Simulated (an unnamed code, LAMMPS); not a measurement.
# Glassy Na2Si4O9 (90 atoms): a short ab initio trajectory

Wanted: a short trajectory of glassy Na2Si4O9 (90 atoms) with its pair distributions.

Program: the unnamed code. Level of theory: Kohn-Sham DFT, PBE, PAW (set soft_2), plane waves. Results are calculated unless marked as measured.

Measured values to set the calculation against. Na-O nearest neighbour distance in sodium silicate glasses from Zotov and Keppler (1998), who studied sodium tetrasilicate glass by neutron diffraction (as quoted in “Computer modeling of natural silicate melts: what can we learn from ab   initio simulations”, 2009, arxiv:0907.2530): nearest Na–O distance 2.425 Å. Si-Na distance estimated from earlier sodium K-edge XAFS experiments (refs. 26, 27), quoted for comparison with the simulated glass (as quoted in “Structural and electronic properties of the sodium tetrasilicate glass   Na2Si4O9 from classical and ab initio molecular-dynamics   simulations”, 2001, arxiv:cond-mat/0109263): nearest Si–Na distance 3.8 Å; nearest Na–Na distance 3.2 Å.

### Step 1. Set-up

The cell holds 90 atoms: 12 Na, 54 O and 24 Si. Cell: a = 10.817 Å, b = 10.817 Å, c = 10.817 Å, α = 90.0°, β = 90.0°, γ = 90.0°. 90 atoms (12 Na, 54 O, 24 Si) placed at random at 2.38 g/cm³, melted at 4500 K for 20 ps at fixed volume with the Morse and Coulomb pair potential with partial charges (Pedone, Malavasi, Menziani, Cormack and Segre, J. Phys. Chem. B 110, 11780 (2006)). Quenched from 4500 K to 300 K at 10 K/ps and fixed volume, held 5 ps.

What the set-up can't give: The quench rate of 10 K/ps is many orders above laboratory rates, so the cell is likely richer in defects and strain than a real sample. The network of bonds at the start is that of the classical potential that made the cell. The Brillouin zone is sampled at Γ only, in a cell whose shortest periodic width is 11 Å.

### Step 2. Making the structure

A classical potential makes the cell.

This step: classical MD, Morse and Coulomb pair potential with partial charges (Pedone, Malavasi, Menziani, Cormack and Segre, J. Phys. Chem. B 110, 11780 (2006)) (LAMMPS 22 Jul 2025 - Update 4).

The input, in.lmp:

```
# melt-quench of Na12O54Si24
units metal
atom_style charge
boundary p p p
region box block 0 10.8166 0 10.8166 0 10.8166
create_box 3 box
mass 1 22.9898   # Na
mass 2 15.9990   # O
mass 3 28.0850   # Si
create_atoms 1 random 12 508296 NULL overlap 1.5 maxtry 2000
create_atoms 2 random 54 508303 NULL overlap 1.5 maxtry 2000
create_atoms 3 random 24 508310 NULL overlap 1.5 maxtry 2000
pair_style hybrid/overlay pedone 5.5 coul/long 8.0
pair_coeff * * coul/long
pair_coeff 1 2 pedone 0.023363 1.763867 3.006315 5   # Na-O
pair_coeff 2 2 pedone 0.042395 1.379316 3.618701 22   # O-O
pair_coeff 2 3 pedone 0.340554 2.006700 2.100000 1   # Si-O
set type 1 charge 0.6
set type 2 charge -1.2
set type 3 charge 2.4
kspace_style pppm 1.0e-4
neigh_modify delay 0 every 1 check yes
thermo_style custom step time temp pe press density
thermo_modify norm yes
timestep 0.002
thermo 100
min_style cg
minimize 1e-4 1e-4 200 2000
reset_timestep 0
velocity all create 4500 508297 mom yes dist gaussian
fix lim all nve/limit 0.05
fix lan all langevin 4500 4500 0.2 508298 zero yes
thermo 500
run 1000 post no
# [... 7 lines left out ...]
fix md all nvt temp 4500 300 0.2
run 210000 post no
unfix md
thermo 1250
fix md all nvt temp 300 300 0.2
run 2500 post no
unfix md
write_dump all custom glass.dump id type xs ys zs modify sort id
```

The run is started by

```console
$ lmp -in in.lmp -log none -nocite
```

Numbers of over 12 decimals in the logs are rounded to 6 here.

The log of the run:

```text
LAMMPS (22 Jul 2025 - Update 4)
Created orthogonal box = (0 0 0) to (10.8166 10.8166 10.8166)
Created 12 atoms
Created 54 atoms
Created 24 atoms
PPPM initialization ...
  G vector (1/distance) = 0.38313749
  grid = 12 12 12
  estimated relative force accuracy = 5.4277895e-05
   Step          Time           Temp          PotEng         Press         Density
         0   0              0             -2.5400396      516529.84      2.3800242
        85   0.17           0             -14.779031     -20132.35       2.3800242
Minimization stats:
  Stopping criterion = energy tolerance
  Energy initial, next-to-last, final =
     -2.54003959456061  -14.7776352967327  -14.7790308437102
  Force two-norm initial, final = 289.36302 2.2597319
  Iterations, force evaluations = 85 104
   Step          Time           Temp          PotEng         Press         Density
[... 7 lines left out ...]
      3332   6.664          4824.4626     -14.277745      47583.507      2.3800242
      4998   9.996          4704.4653     -14.247925      59771.52       2.3800242
      6664   13.328         4727.9752     -14.190476      43783.09       2.3800242
      8330   16.66          4347.7627     -14.16691       15740.497      2.3800242
      9996   19.992         4784.2797     -14.187223      38188.53       2.3800242
[... 1 line left out ...]
   Step          Time           Temp          PotEng         Press         Density
[... 12 lines left out ...]
   Step          Time           Temp          PotEng         Press         Density
    221000   442            281.29073     -14.935632      2230.4697      2.3800242
    221250   442.5          323.63098     -14.928918      1412.0865      2.3800242
    222500   445            294.3321      -14.930831     -507.9272       2.3800242
    223500   447            306.1078      -14.93665      -5962.5614      2.3800242
```

### Step 3. Single point at the start

The forces at the start show how far the geometry lies from a minimum of this functional.

The input, input.yaml:

```yaml
crystal:
  lattice:
    - [10.8166, 0.0, 0.0]
    - [0.0, 10.8166, 0.0]
    - [0.0, 0.0, 10.8166]
  atoms:
    - { symbol: Na, position: [0.71428, 0.9665, 0.51639] }
    - { symbol: Na, position: [0.96009, 0.74814, 0.85747] }
    - { symbol: Na, position: [0.54762, 0.9326, 0.03201] }
    - { symbol: Na, position: [0.40444, 0.25879, 0.90163] }
    - { symbol: Na, position: [0.40147, 0.1355, 0.30214] }
    - { symbol: Na, position: [0.30534, 0.81617, 0.24738] }
    - { symbol: Na, position: [0.91092, 0.97125, 0.7048] }
    - { symbol: Na, position: [0.51454, 0.89615, 0.28558] }
    - { symbol: Na, position: [0.07332, 0.16134, 0.44242] }
    - { symbol: Na, position: [0.68969, 0.99368, 0.81352] }
    - { symbol: Na, position: [0.91436, 0.31707, 0.09799] }
    - { symbol: Na, position: [0.1984, 0.71212, 0.70591] }
    - { symbol: O, position: [0.43772, 0.11444, 0.54001] }
    - { symbol: O, position: [0.91226, 0.35243, 0.46382] }
    - { symbol: O, position: [0.24444, 0.2368, 0.33484] }
    - { symbol: O, position: [0.72492, 0.11225, 0.66041] }
    - { symbol: O, position: [0.08466, 0.56867, 0.80173] }
    - { symbol: O, position: [0.55971, 0.68808, 0.71888] }
    - { symbol: O, position: [0.76253, 0.3802, 0.28053] }
    - { symbol: O, position: [0.69797, 0.28314, 0.50093] }
    - { symbol: O, position: [0.52537, 0.28268, 0.1157] }
    - { symbol: O, position: [0.1143, 0.12576, 0.76161] }
    - { symbol: O, position: [0.09926, 0.87572, 0.79852] }
    - { symbol: O, position: [0.03889, 0.87255, 0.31486] }
    - { symbol: O, position: [0.58371, 0.12966, 0.93906] }
    - { symbol: O, position: [0.7169, 0.54686, 0.84427] }
    - { symbol: O, position: [0.30332, 0.54607, 0.41413] }
    - { symbol: O, position: [0.67266, 0.60849, 0.17813] }
    - { symbol: O, position: [0.53135, 0.26508, 0.69314] }
    - { symbol: O, position: [0.51193, 0.60305, 0.49576] }
    - { symbol: O, position: [0.76011, 0.79155, 0.81057] }
    - { symbol: O, position: [0.27896, 0.26892, 0.66855] }
    - { symbol: O, position: [0.72894, 0.14481, 0.12759] }
    - { symbol: O, position: [0.28572, 0.96953, 0.6664] }
    - { symbol: O, position: [0.86581, 0.55232, 0.59395] }
    - { symbol: O, position: [0.46724, 0.73541, 0.17274] }
    - { symbol: O, position: [0.32353, 0.95048, 0.41053] }
    - { symbol: O, position: [0.75452, 0.33611, 0.74073] }
    - { symbol: O, position: [0.11792, 0.61684, 0.27582] }
    - { symbol: O, position: [0.59921, 0.72052, 0.96377] }
    - { symbol: O, position: [0.06522, 0.33658, 0.20692] }
    - { symbol: O, position: [0.05079, 0.96755, 0.53473] }
    - { symbol: O, position: [0.38274, 0.02366, 0.13432] }
    - { symbol: O, position: [0.47096, 0.85236, 0.55617] }
    - { symbol: O, position: [0.25527, 0.01333, 0.9126] }
    - { symbol: O, position: [0.48881, 0.52222, 0.06891] }
    - { symbol: O, position: [0.43675, 0.36858, 0.50708] }
    - { symbol: O, position: [0.16283, 0.74312, 0.48069] }
    - { symbol: O, position: [0.71692, 0.34155, 0.98134] }
    - { symbol: O, position: [0.9013, 0.55047, 0.1833] }
    - { symbol: O, position: [0.91876, 0.43447, 0.90046] }
    - { symbol: O, position: [0.00909, 0.74895, 0.11363] }
    - { symbol: O, position: [0.79697, 0.60924, 0.3819] }
    - { symbol: O, position: [0.20834, 0.17411, 0.09455] }
    - { symbol: O, position: [0.70484, 0.96019, 0.29254] }
    - { symbol: O, position: [0.3067, 0.37861, 0.15258] }
    - { symbol: O, position: [0.48985, 0.45198, 0.29376] }
    - { symbol: O, position: [0.84239, 0.1584, 0.33911] }
    - { symbol: O, position: [0.15397, 0.93419, 0.11762] }
    - { symbol: O, position: [0.14074, 0.34385, 0.86623] }
    - { symbol: O, position: [0.03975, 0.34313, 0.65378] }
    - { symbol: O, position: [0.07935, 0.52061, 0.49733] }
    - { symbol: O, position: [0.09051, 0.52599, 0.03824] }
    - { symbol: O, position: [0.91493, 0.98952, 0.15571] }
    - { symbol: O, position: [0.69683, 0.74415, 0.55317] }
    - { symbol: O, position: [0.92716, 0.77269, 0.50361] }
    - { symbol: Si, position: [0.25503, 0.02946, 0.06349] }
    - { symbol: Si, position: [0.03313, 0.597, 0.15153] }
    - { symbol: Si, position: [0.55284, 0.72313, 0.57849] }
    - { symbol: Si, position: [0.19629, 0.28465, 0.19377] }
    - { symbol: Si, position: [0.05682, 0.85157, 0.4579] }
    - { symbol: Si, position: [0.17081, 0.60554, 0.41713] }
    - { symbol: Si, position: [0.07286, 0.47481, 0.90389] }
    - { symbol: Si, position: [0.77914, 0.538, 0.25649] }
    - { symbol: Si, position: [0.18123, 0.99096, 0.78203] }
    - { symbol: Si, position: [0.67947, 0.25112, 0.64852] }
    - { symbol: Si, position: [0.7792, 0.41532, 0.86901] }
    - { symbol: Si, position: [0.43791, 0.49216, 0.42722] }
    - { symbol: Si, position: [0.56034, 0.65934, 0.09834] }
    - { symbol: Si, position: [0.44887, 0.41058, 0.15435] }
    - { symbol: Si, position: [0.97674, 0.4419, 0.56375] }
    - { symbol: Si, position: [0.79932, 0.05722, 0.22808] }
    - { symbol: Si, position: [0.82026, 0.67849, 0.51611] }
    - { symbol: Si, position: [0.02655, 0.88601, 0.16771] }
    - { symbol: Si, position: [0.13785, 0.27129, 0.73184] }
    - { symbol: Si, position: [0.41346, 0.24984, 0.59536] }
    - { symbol: Si, position: [0.37431, 0.96781, 0.53912] }
    - { symbol: Si, position: [0.63958, 0.22328, 0.04227] }
    - { symbol: Si, position: [0.79658, 0.28791, 0.39307] }
    - { symbol: Si, position: [0.66398, 0.68957, 0.83065] }
kpoints:
  mp_grid: { grid: [1, 1, 1] }
hamiltonian:
  xc: pbe
scf:
  occupations: { method: gaussian, width: 0.025 }
output:
  forces: true
  stress: true
```

The run is started by

```console
$ dft run input.yaml --threads 4 --pin off --max-ram 8192MiB --backend cpu --events-out ev --progress --plain --runs-dir out
```

The log of the run:

```text
Engine: dft, aarch64-unknown-linux-gnu
Pseudopotentials: kind: paw
Pseudopotential: Na, paw, valence charge 9, recommended cutoff 420 eV (normal), Na.paw
Pseudopotential: O, paw, valence charge 6, recommended cutoff 420 eV (normal), O.paw
Pseudopotential: Si, paw, valence charge 4, recommended cutoff 420 eV (normal), Si.paw
[... 5 lines on functional and potentials left out ...]
Crystal: 90 atoms, lattice volume = 1265.530 Å³
Basis set: ecut = 420 eV, 24837 PW (Γ), exchange–correlation on 150×150×150 points (8 copies of the dense FFT grid, shifted against one another)
Bands: 354, of which v1, the nominal top of the filled ones, is band 264 counted from 1 (263 counted from 0)
Symmetry: 1 space group operations
Space group: P1 (ITA 1), of the structure as read, at distance tolerance 1.1e-4 Å
k-points: 1
[... 7 lines on functional and potentials left out ...]
Initial density: superposition of atomic densities (neutral atoms: chi_scale 0, normalization atom), corrected by the library's trained network
Initial wavefunctions: pseudopotential atomic-orbital guess
Functional: x = pbe(κ = 0.804, μ = 0.219515), c = pbe(β = 0.066725)
SCF iter   1: F=—  HF=-63824.536981 eV  |F-HF|=—  |Δ(HF+E_count)|=         —  Δρ=3.08e-3  dr2=2.41e-1  ethr=1.77e-3  ⟨swp⟩=6.0  Hψ=1523  notcnv=0  defer=40
preconditioner: auto → Resta (q_TF=auto, 2.358 Å⁻¹)  ε∞=2.7  [insulator: Δε(μ)=2.425 eV  Ē_g=17.883 eV  σ=0.025 eV  W_gap=1.00  n_scr=256 (ndim 8)  ℏωp=23.4 eV  f_vac=0.193  D(μ)=0.00/eV (n_scr^D=0)  ε∞_Penn≈2.7]
SCF iter   2: F=—  HF=-63824.496504 eV  |F-HF|=—  |Δ(HF+E_count)|=   4.05e-2  Δρ=1.79e-3  dr2=5.57e-2  ethr=4.57e-5  ⟨swp⟩=2.0  Hψ=579  notcnv=0  defer=83
SCF iter   3: F=—  HF=-63824.485817 eV  |F-HF|=—  |Δ(HF+E_count)|=   1.07e-2  Δρ=6.94e-4  dr2=1.79e-2  ethr=1.05e-5  ⟨swp⟩=2.0  Hψ=442  notcnv=0  defer=35
automatic band count: iteration 3 solves 306 bands in place of 354: the levels show a gap, and the empty bands left out lie too high to hold charge; the band table lists the bands solved (type scf.n_extra_bands for more)
SCF iter   4: F=—  HF=-63824.481408 eV  |F-HF|=—  |Δ(HF+E_count)|=   4.41e-3  Δρ=3.39e-4  dr2=1.52e-3  ethr=3.40e-6  ⟨swp⟩=2.0  Hψ=501  notcnv=0  defer=35
SCF iter   5: F=—  HF=-63824.481385 eV  |F-HF|=—  |Δ(HF+E_count)|=   2.29e-5  Δρ=1.91e-4  dr2=4.07e-4  ethr=2.87e-7  ⟨swp⟩=3.0  Hψ=536  notcnv=0  defer=35
SCF iter   6: F=—  HF=-63824.481365 eV  |F-HF|=—  |Δ(HF+E_count)|=   1.92e-5  Δρ=5.14e-5  dr2=2.87e-5  ethr=7.70e-8  ⟨swp⟩=3.0  Hψ=455  notcnv=0  defer=35
SCF iter   7: F=—  HF=-63824.479080 eV  |F-HF|=—  |Δ(HF+E_count)|=   2.29e-3  Δρ=2.18e-5  dr2=5.27e-6  ethr=5.43e-9  ⟨swp⟩=3.0  Hψ=536  notcnv=0  defer=35
SCF iter   8: F=—  HF=-63824.479083 eV  |F-HF|=—  |Δ(HF+E_count)|=   2.46e-6  Δρ=8.75e-6  dr2=9.92e-7  ethr=9.98e-10  ⟨swp⟩=3.0  Hψ=452  notcnv=0  defer=35
SCF iter   9: F=-63824.479083 eV  HF=-63824.479083 eV  |F-HF|=4.57e-8  |Δ(HF+E_count)|=   5.50e-7  Δρ=2.50e-6  dr2=9.05e-8  ethr=1.89e-11  ⟨swp⟩=3.0  Hψ=1146  notcnv=0
SCF 1 converged in 9 iterations: F = -63824.479083 eV  dr2 = 9.05e-8
  greatest PAW one-centre occupation: 0.999 electrons in one spin orbital (limit 2), on the Na atom at site 4 (counted from 0), in its partial waves of l = 0
SCF converged after 9 iterations
Free energy (F): -63824.479083 eV
Harris-Foulkes:  -63824.479083 eV  (|F-HF|=4.57e-8)
Internal energy: -63824.479083 eV  (E = F + TS)
E sigma→0 (E₀):  -63824.479083 eV
Fermi energy:    5.650020 eV
--- Per-component energies (eV) ---
  E_band       = -4404.926317
  E_kinetic    = 12194.530421
  E_local      = -45888.645015  (includes V_loc(G=0)·N_el)
  E_nonlocal   = 4563.435457
  E_hartree    = 17068.697933
  E_xc         = -5832.518142
  E_vxc        = -6881.767118  (∫ρ·V_xc dr)
  E_paw        = -24057.171952  (= ΣΔE_a)
  E_vpaw       = -2530.008847  (= ΣTr[D̂ρ^β])
  E_aug_tail   = 0.138106  (compensation charges beyond the density's cutoff)
  E_ewald      = -21872.945891
  E_smearing   = -0.000000  (= −TS)
  E_closure    = -0.000000  (closes the sum)
  Σ components = -63824.479083   (vs F -63824.479083, Δ=0.00e0)
--- Forces (eV/Å), atoms counted from 1 ---
  atom   1  Na    -0.00594301     0.24035290    -0.82212011
  atom   2  Na     0.05573225    -0.72241118     0.31250259
  atom   3  Na    -0.48836395     0.34972304     0.03980313
  atom   4  Na    -0.02891670    -0.38661598    -0.00816239
  atom   5  Na     0.26350919    -0.12905041     0.18441343
  atom   6  Na    -1.00137780     0.15270344    -0.00192203
  atom   7  Na     0.79440978     0.17213960    -0.47707311
  atom   8  Na     0.24491373     0.21779760     0.37090410
  atom   9  Na     0.38155667     0.07233562    -0.51816749
  atom  10  Na    -0.69688392     0.32216889     0.50892271
  atom  11  Na    -0.58860596    -0.15127071    -0.19230357
  atom  12  Na    -0.15984596     0.02637893     0.07283999
  atom  13  O     -0.13827782    -1.61609179    -0.55089442
  atom  14  O      0.75969739    -0.64541798    -0.17173142
[...]
atom  89  Si     1.26540939     1.89543166     0.40627821
  atom  90  Si    -0.71601880    -2.66602383     0.52987980
  max |Σ_I F_I| component: 8.47e-5 eV/Å
--- Stress (GPa, compression-positive) ---
        7.047062       1.906396       0.564399
        1.906393       1.843331      -0.995010
        0.564394      -0.995007       5.817199
  P = ⅓ Tr σ = 4.9025 GPa (49.025 kbar)
```

Elapsed: 11 s, on 4 threads of Arm Neoverse V2, shared host; peak memory 1.5 GiB.

Reading the cycles: dr2 is the Hartree energy of the density residual (eV), the measure of convergence; HF is the Harris–Foulkes estimate of the energy, which meets the free energy F at convergence.

Read from the output:

```
free energy            : -63824.4791 eV
free energy per atom   : -709.1609 eV/atom
SCF cycles             : 9
pressure               : 4.903 GPa
r.m.s. force component : 1.286 eV/Å
longest force          : 5.556 eV/Å
Fermi energy           : 5.65 eV
```

The r.m.s. force component of 1.3 eV/Å and the pressure of 4.9 GPa set the starting point.

Length of the force by element:

```tsv
element	coordination	atoms	mean length of the force (eV/Å)	spread	least	most
Na	all	12	0.651	0.252	0.178	1.01
O	all	54	1.76	0.876	0.346	4.22
Si	all	24	2.91	1.07	1.22	5.56
```

(Continued in part 2 of 3.)

[Logs are printed without paths, hosts, clocks, repeated set-up lines and the standing remarks that a program may print on its own settings, such as how far it seeks lower states.]

[Hosts, paths, dates, database ids (printed as entryN), source tags and the programs' standing remarks are cut or masked in the printed files.]
